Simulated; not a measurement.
**What goes wrong in a band-gap calculation: FeAs2 (Lollingite)**

How do typical input mistakes show in the output? The test case is FeAs2 (Lollingite).

Main program and level: unnamed code; DFT, LDA, plane waves, PAW.

### 1. Starting point

The structure is orthorhombic, space group Pnnm (No. 58). Conventional cell: a = 5.301 Å, b = 5.986 Å, c = 2.882 Å, α = 90.00°, β = 90.00°, γ = 90.00°. Nearest to Fe lie 6 As at 2.36 to 2.39 Å. As has 3 Fe at 2.36 to 2.39 Å and 1 As at 2.49 Å nearest. Farther neighbours are not listed.

The cell and positions come from the Crystallography Open Database and are kept as given unless a step says otherwise. The default PAW set here is soft_2. Its files were made with PBE.

### 2. The sound run: LDA bands

The cheap functional maps the bands first; the places of the edges decide which points the dearer methods must see.

Contents of input.yaml:

```yaml
crystal:
  lattice:
    - [5.3012, 0.0, 0.0]
    - [0.0, 5.9858, 0.0]
    - [0.0, 0.0, 2.8822]
  atoms:
    - { symbol: Fe, position: [0.0, 0.0, 0.0] }
    - { symbol: Fe, position: [0.5, 0.5, 0.5] }
    - { symbol: As, position: [0.1763, 0.3624, 0.0] }
    - { symbol: As, position: [0.8237, 0.6376, 0.0] }
    - { symbol: As, position: [0.6763, 0.1376, 0.5] }
    - { symbol: As, position: [0.3237, 0.8624, 0.5] }
kpoints:
  mp_grid: { grid: [4, 4, 8] }
  band_path:
    path:
      - [[0.0, 0.0, 0.0], [0.5, 0.0, 0.0], [0.5, 0.5, 0.0], [0.0, 0.5, 0.0], [0.0, 0.0, 0.0], [0.0, 0.0, 0.5], [0.5, 0.0, 0.5], [0.5, 0.5, 0.5], [0.0, 0.5, 0.5], [0.0, 0.0, 0.5]]
      - [[0.5, 0.0, 0.0], [0.5, 0.0, 0.5]]
      - [[0.0, 0.5, 0.0], [0.0, 0.5, 0.5]]
      - [[0.5, 0.5, 0.0], [0.5, 0.5, 0.5]]
    npoints: 10
hamiltonian:
  xc: lda
scf:
  occupations: { method: fermi_dirac, width: 0.02 }
  n_extra_bands: 6
output:
  eigenvalues: true
  forces: true
  stress: true
  write_density: true
  write_potential: true
  elf: true
  volumetric_format: npy
```

Command:

```console
$ dft run input.yaml --threads 3 --pin off --max-ram 92160MiB --backend cuda --events-out ev --progress --plain --runs-dir out --devices 1 --max-vram 13GiB
```

Numbers of over 12 decimals in the logs are rounded to 6 here.

What it wrote:

```text
scf.n_extra_bands = 6 over 46 filled bands (N_el = 92.0): the run solves 52 bands
GPUs: using 1 of 1 available (devices: 1).
Engine: dft, x86_64-unknown-linux-gnu
Pseudopotentials: kind: paw
Pseudopotential: Fe, paw, valence charge 16, recommended cutoff 420 eV (normal), Fe.paw
Pseudopotential: As, paw, valence charge 15, recommended cutoff 420 eV (normal), As.paw
Functional definition: SPW92
  exchange = slater_x
  correlation = pw_c
device memory: the entry about to start is reckoned to put 3.5 GiB on a device that reports 49.7 GiB free (of which the cap on the GPU budget leaves the run 13.0 GiB)
GPU FFT provider: cuFFT
GPU libraries: cuBLAS 13.8.2, cuFFT 12.4.0, cuSOLVER 12.3.4
Crystal: 6 atoms, lattice volume = 91.458 Å³
Basis set: ecut = 420 eV, 1781 PW (Γ)
Bands: 52, of which v1, the nominal top of the filled ones, is band 46 counted from 1 (45 counted from 0)
Symmetry: 8 space group operations
Space group: Pnnm (ITA 58), of the structure as read, at distance tolerance 4.5e-5 Å
k-points: 45 of 128
Non-local potential: Fe, projectors of the file, l = 0: 3, l = 1: 2, l = 2: 3, l = 3: 1
Non-local potential: As, projectors of the file, l = 0: 2, l = 1: 2, l = 2: 3, l = 3: 1
PAW form: soft (Blöchl's): semilocal exchange-correlation on the pseudo side does not see the compensation charge
PAW frozen core: Fe, regenerated for the run's functional, and the local potential with it (the file was generated under x = pbe(κ = 0.804, μ = 0.219515), c = pbe(β = 0.066725))
PAW frozen core: As, regenerated for the run's functional, and the local potential with it (the file was generated under x = pbe(κ = 0.804, μ = 0.219515), c = pbe(β = 0.066725))
PAW one-centre angular grid: Fe, 590 points (default); XC on 64 Gauss nodes
PAW one-centre angular grid: As, 590 points (default); XC on 64 Gauss nodes
Initial density: superposition of atomic densities (neutral atoms: chi_scale 0, normalization atom), corrected by the library's trained network
Initial wavefunctions: pseudopotential atomic-orbital guess
GPU buffer pool allocated for 32400 grid points (all kernels)
GPU transforms: local potential and band sums: pruned to the plane-wave sphere, on 36×45×20
Functional: x = slater, c = lda
SCF iter   1: F=—  HF=-27936.834971 eV  |F-HF|=—  |Δ(HF+E_count)|=         —  Δρ=9.14e-3  dr2=3.73e-2  ethr=1.77e-3  ⟨swp⟩=6.1  Hψ=8010  notcnv=0
preconditioner: auto → Resta (q_TF=auto, 2.731 Å⁻¹)  ε∞=13.7  [insulator: Δε(μ)=0.280 eV  Ē_g=6.532 eV  σ=0.020 eV  W_gap=1.00  n_scr=38 (ndim 8)  ℏωp=23.3 eV  f_vac=0.000  D(μ)=0.01/eV (n_scr^D=0)  ε∞_Penn≈13.7]
SCF iter   2: F=—  HF=-27936.828272 eV  |F-HF|=—  |Δ(HF+E_count)|=   6.70e-3  Δρ=3.96e-3  dr2=8.04e-3  ethr=4.06e-5  ⟨swp⟩=2.6  Hψ=3895  notcnv=0
SCF iter   3: F=—  HF=-27936.826044 eV  |F-HF|=—  |Δ(HF+E_count)|=   2.23e-3  Δρ=1.03e-3  dr2=8.75e-4  ethr=8.74e-6  ⟨swp⟩=2.0  Hψ=3409  notcnv=0
SCF iter   4: F=—  HF=-27936.825943 eV  |F-HF|=—  |Δ(HF+E_count)|=   1.01e-4  Δρ=2.66e-4  dr2=7.57e-5  ethr=9.51e-7  ⟨swp⟩=2.0  Hψ=3645  notcnv=0
SCF iter   5: F=—  HF=-27936.825832 eV  |F-HF|=—  |Δ(HF+E_count)|=   1.12e-4  Δρ=1.28e-4  dr2=1.50e-5  ethr=8.23e-8  ⟨swp⟩=2.0  Hψ=3946  notcnv=0
SCF iter   6: F=—  HF=-27936.825829 eV  |F-HF|=—  |Δ(HF+E_count)|=   3.00e-6  Δρ=3.40e-5  dr2=8.53e-7  ethr=1.63e-8  ⟨swp⟩=3.0  Hψ=4115  notcnv=0
SCF iter   7: F=—  HF=-27936.825829 eV  |F-HF|=—  |Δ(HF+E_count)|=   2.47e-8  Δρ=1.44e-5  dr2=1.11e-7  ethr=9.27e-10  ⟨swp⟩=1.2  Hψ=2669  notcnv=0
SCF iter   8: F=-27936.825829 eV  HF=-27936.825829 eV  |F-HF|=1.06e-8  |Δ(HF+E_count)|=   4.57e-8  Δρ=5.99e-6  dr2=1.79e-8  ethr=1.09e-10  ⟨swp⟩=10.1  Hψ=24193  notcnv=0
SCF 1 converged in 8 iterations: F = -27936.825829 eV  dr2 = 1.79e-8
[...]
device memory: the entry about to start is reckoned to put 1.9 GiB on a device that reports 47.8 GiB free (of which the cap on the GPU budget leaves the run 13.0 GiB)
NSCF: frozen V_eff on 124 k-points
SCF converged after 8 iterations
Free energy (F): -27936.825829 eV
Harris-Foulkes:  -27936.825829 eV  (|F-HF|=1.06e-8)
Internal energy: -27936.825803 eV  (E = F + TS)
E sigma→0 (E₀):  -27936.825816 eV
Entropy (-TS):   -0.000025 eV (-0.004 meV/atom)
Fermi energy:    14.369420 eV
--- Per-component energies (eV) ---
  E_band       = -1229.150008
  E_kinetic    = 1130.337801
  E_local      = -10544.478182  (includes V_loc(G=0)·N_el)
  E_nonlocal   = -2220.472614
  E_hartree    = 5362.061762
  E_xc         = -555.830401
  E_vxc        = -629.070088  (∫ρ·V_xc dr)
  E_paw        = -9625.673003  (= ΣΔE_a)
  E_vpaw       = 310.419197  (= ΣTr[D̂ρ^β])
  E_aug_tail   = 0.001579  (compensation charges beyond the density's cutoff)
  E_ewald      = -11491.876738
  E_core_change = 9.103992  (= ΣΔE_core)
  E_smearing   = -0.000025  (= −TS)
  E_closure    = -0.000000  (closes the sum)
  Σ components = -27936.825829   (vs F -27936.825829, Δ=0.00e0)
--- Forces (eV/Å), atoms counted from 1 ---
  atom   1  Fe     0.00000000     0.00000000     0.00000000
  atom   2  Fe    -0.00000000    -0.00000000     0.00000000
  atom   3  As     0.37323006    -0.14743050     0.00000000
  atom   4  As    -0.37323006     0.14743050     0.00000000
  atom   5  As     0.37323006     0.14743050     0.00000000
  atom   6  As    -0.37323006    -0.14743050     0.00000000
  max |Σ_I F_I| component: 5.55e-17 eV/Å
--- Stress (GPa, compression-positive) ---
       -9.811657       0.000000       0.000000
        0.000000      -9.498457       0.000000
        0.000000       0.000000      -8.356048
  P = ⅓ Tr σ = -9.2221 GPa (-92.221 kbar)
--- Band table (eV; the first three rows and the last of 45) ---
  k-point 0: bands = [... 42 lower, 13.6811, 14.0329, 14.0883, 14.1682, 15.8382, 16.7028, 18.4355, 18.9435, ... 2 higher]
  k-point 1: bands = [... 42 lower, 13.6676, 13.8620, 13.9628, 14.0369, 15.1978, 15.9386, 17.1827, 18.1454, ... 2 higher]
  k-point 2: bands = [... 42 lower, 13.5362, 13.6139, 13.6411, 13.8260, 14.4913, 15.2452, 15.8747, 16.6293, ... 2 higher]
  k-point 44: bands = [... 42 lower, 13.4362, 13.4362, 14.2059, 14.2059, 14.8032, 14.8032, 16.6758, 16.6758, ... 2 higher]
```

The job ended after 14 s (1 × NVIDIA H100 80GB HBM3 (shared by 6 runs) with 3 threads of AMD EPYC 7R13 (Zen 3), shared host; peak memory 0.98 GiB).

Numbers from this step:

```yaml
pressure: -9.222 GPa
filled_bands: 46
gap: 0.2385 eV
valence_top_at: k = (0.000, 0.500, 0.200)
conduction_bottom_at: k = (0.000, 0.000, 0.300)
least_direct_gap: 0.4331 eV
```

The gap is indirect, with the least direct gap 0.19 eV higher. The pressure of -9 GPa says that this functional would shrink the cell; it is kept.

### 3. Faulty input 1

input.yaml, the sections that differ from step 2:

```yaml
kpoints:
  mp_grid: { grid: [4, 4, 8] }
  band_path:
    path:
      - [0.0, 0.0, 0.0]
      - [0.5, 0.0, 0.0]
      - [0.5, 0.5, 0.0]
      - [0.0, 0.5, 0.0]
      - [0.0, 0.0, 0.5]
      - [0.5, 0.0, 0.5]
      - [0.5, 0.5, 0.5]
      - [0.0, 0.5, 0.5]
      - [0.0, 0.5, 0.2]
      - [0.0, 0.0, 0.3]
      - [0.0, 0.25, 0.25]
    npoints: 1
scf:
  occupations: { method: fermi_dirac, width: 0.05 }
  n_extra_bands: 6
  max_iter: 60
output:
  eigenvalues: true
  forces: true
  stress: true
total_charge: -1
# crystal, hamiltonian: as in step 2
```

What it wrote:

```text
[...]
GPUs: using 1 of 1 available (devices: 1).
[...]
GPU FFT provider: cuFFT
GPU libraries: cuBLAS 13.8.2, cuFFT 12.4.0, cuSOLVER 12.3.4
Crystal: 6 atoms, lattice volume = 91.458 Å³
Basis set: ecut = 420 eV, 1781 PW (Γ)
Bands: 53, of which v1, the nominal top of the filled ones, is band 47 counted from 1 (46 counted from 0)
Symmetry: 8 space group operations
[...]
k-points: 45 of 128
[...]
GPU buffer pool allocated for 32400 grid points (all kernels)
[...]
SCF iter   1: F=—  HF=-27923.555248 eV  |F-HF|=—  |Δ(HF+E_count)|=         —  Δρ=1.37e-1  dr2=1.50e1  ethr=1.77e-3  ⟨swp⟩=5.7  Hψ=8113  notcnv=0
[...]
SCF iter   9: F=-27921.895055 eV  HF=-27921.895055 eV  |F-HF|=6.17e-8  |Δ(HF+E_count)|=   2.31e-7  Δρ=1.36e-5  dr2=7.28e-8  ethr=1.08e-10  ⟨swp⟩=6.0  Hψ=13361  notcnv=0
SCF 1 converged in 9 iterations: F = -27921.895055 eV  dr2 = 7.28e-8
[...]
NSCF: frozen V_eff on 11 k-points
SCF converged after 9 iterations
Free energy (F): -27921.895055 eV
[...]
Internal energy: -27921.856618 eV  (E = F + TS)
E sigma→0 (E₀):  -27921.875837 eV
Entropy (-TS):   -0.038437 eV (-6.406 meV/atom)
Fermi energy:    15.273834 eV
[...]
--- Forces (eV/Å), atoms counted from 1 ---
  atom   1  Fe     0.00000000    -0.00000000     0.00000000
  atom   2  Fe     0.00000000     0.00000000     0.00000000
  atom   3  As     0.56234990    -0.10217621     0.00000000
  atom   4  As    -0.56234990     0.10217621     0.00000000
  atom   5  As     0.56234990     0.10217621     0.00000000
  atom   6  As    -0.56234990    -0.10217621     0.00000000
  max |Σ_I F_I| component: 0.00e0 eV/Å
--- Stress (GPa, compression-positive) ---
      -15.260529       0.000000       0.000000
        0.000000     -15.264891       0.000000
        0.000000       0.000000      -6.851444
  P = ⅓ Tr σ = -12.4590 GPa (-124.590 kbar)
--- Band table (eV; the first three rows and the last of 45) ---
  k-point 0: bands = [... 43 lower, 14.2681, 14.4556, 14.5239, 16.0553, 16.6177, 18.3239, 18.8710, 18.8841, ... 2 higher]
  k-point 1: bands = [... 43 lower, 14.1615, 14.2150, 14.3715, 15.3211, 16.1230, 17.1451, 18.0872, 19.0759, ... 2 higher]
  k-point 2: bands = [... 43 lower, 13.8449, 13.9145, 14.0754, 14.8782, 15.3947, 16.0643, 16.7579, 16.8955, ... 2 higher]
  k-point 44: bands = [... 43 lower, 13.6241, 14.2752, 14.2752, 15.3126, 15.3126, 16.7178, 16.7178, 17.6368, ... 2 higher]
```

Elapsed: 12 s, on 1 × NVIDIA H100 80GB HBM3 (shared by 6 runs) with 3 threads; peak memory 0.95 GiB; 5.2 s of CPU time.

It printed:

| Item | Value |
| --- | --- |
| Fermi energy | 15.27 eV |
| pressure | -12.46 GPa |

Question: What is wrong here?

The run ended normally, though the input holds a fault or crude settings.

The fault: a charged cell. The added or removed charge fills or empties states, and the cell is no longer the neutral crystal; it is another system.

### 4. Faulty input 2

Changes to input.yaml since step 3:

```diff
@@ -31,3 +31,3 @@
 scf:
-  occupations: { method: fermi_dirac, width: 0.05 }
+  occupations: { method: fermi_dirac, width: 0.02 }
   n_extra_bands: 6
@@ -38,2 +38,3 @@
   stress: true
-total_charge: -1
+basis:
+  ecutwfc: 60
```

What it wrote:

```text
Warning: basis.ecutwfc = 60 eV is below the records' recommended 420 eV, and the density's cutoff is lower with it unless basis.ecutrho_ratio is high enough to keep the records' density cutoff: compare with a run at a higher cutoff
[...]
GPUs: using 1 of 1 available (devices: 1).
[...]
GPU FFT provider: cuFFT
GPU libraries: cuBLAS 13.8.2, cuFFT 12.4.0, cuSOLVER 12.3.4
Crystal: 6 atoms, lattice volume = 91.458 Å³
Basis set: ecut = 60 eV, 95 PW (Γ)
Bands: 52, of which v1, the nominal top of the filled ones, is band 46 counted from 1 (45 counted from 0)
Symmetry: 8 space group operations
[...]
k-points: 45 of 128
[...]
GPU buffer pool allocated for 1920 grid points (all kernels)
GPU transforms: local potential and band sums: the whole-box path, slower on large boxes, on 15×15×8 (no pruned transform is built for box sides of 8 points)
[...]
SCF iter   1: F=—  HF=-25988.211728 eV  |F-HF|=—  |Δ(HF+E_count)|=         —  Δρ=2.07e0  dr2=2.68e3  ethr=1.77e-3  ⟨swp⟩=5.3  Hψ=11395  notcnv=0
[...]
SCF iter   8: F=-23206.847211 eV  HF=-23206.847211 eV  |F-HF|=3.16e-9  |Δ(HF+E_count)|=   5.40e-7  Δρ=2.31e-6  dr2=5.47e-9  ethr=1.09e-10  ⟨swp⟩=10.0  Hψ=15149  notcnv=0
SCF 1 converged in 8 iterations: F = -23206.847211 eV  dr2 = 5.47e-9
[...]
SCF converged after 8 iterations
Free energy (F): -23206.847211 eV
[...]
Internal energy: -23206.846252 eV  (E = F + TS)
E sigma→0 (E₀):  -23206.846732 eV
Entropy (-TS):   -0.000959 eV (-0.160 meV/atom)
Fermi energy:    22.718407 eV
[...]
--- Forces (eV/Å), atoms counted from 1 ---
  atom   1  Fe     0.00000000     0.00000000     0.00000000
  atom   2  Fe    -0.00000000     0.00000000     0.00000000
  atom   3  As    21.42436890     5.42202970     0.00000000
  atom   4  As   -21.42436890    -5.42202970     0.00000000
  atom   5  As    21.42436890    -5.42202970     0.00000000
  atom   6  As   -21.42436890     5.42202970     0.00000000
  max |Σ_I F_I| component: 3.55e-15 eV/Å
--- Stress (GPa, compression-positive) ---
    -1194.992200       0.000000       0.000000
        0.000000   -1138.051013       0.000000
        0.000000       0.000000    -903.612670
  P = ⅓ Tr σ = -1078.8853 GPa (-10788.853 kbar)
--- Band table (eV; the first three rows and the last of 45) ---
  k-point 0: bands = [... 42 lower, 16.4890, 16.5072, 18.3010, 18.8699, 20.6055, 23.2469, 24.4675, 25.8651, ... 2 higher]
  k-point 1: bands = [... 42 lower, 17.1292, 18.2811, 18.3927, 20.0306, 21.8315, 23.9826, 25.7549, 26.0849, ... 2 higher]
  k-point 2: bands = [... 42 lower, 15.9582, 18.6565, 19.3286, 21.7799, 22.0775, 24.9845, 25.0231, 25.5121, ... 2 higher]
  k-point 44: bands = [... 42 lower, 15.7526, 15.7526, 22.7656, 22.7656, 24.1929, 24.1929, 25.7384, 25.7384, ... 2 higher]
```

It took 7.4 s on 1 × NVIDIA H100 80GB HBM3 (shared by 6 runs) with 3 threads; peak memory 0.93 GiB; 6.5 s of CPU time.

It printed:

| Item | Value |
| --- | --- |
| Fermi energy | 22.72 eV |
| pressure | -1079 GPa |
| gap | -3.611 eV |
| least direct gap | 0.04685 eV |

Question: What is wrong here?

The run ended normally, though the input holds a fault or crude settings.

The fault: cutoff far too low. The basis can't hold the pseudo-orbitals, so levels and energy are far off. The gap by band count reads -3.61 eV (the bands overlap) against 0.24 eV.

[end of part 1 of 2]

[Paths, hosts, dates, memory and timing lines, banners, echoed tables and standing remarks are left out of the program output.]

[Logs are printed without paths, hosts, clocks, repeated set-up lines and the standing remarks that a program may print on its own settings, such as how far it seeks lower states.]

[Runs of the session that timed out or met a known fault of the program may be left out.]

[Cells called generated may have been cut or substituted from an entry of the Crystallography Open Database or the Materials Project.]

[Hosts, paths, dates, database ids (printed as entryN), source tags and the programs' standing remarks are cut or masked in the printed files.]
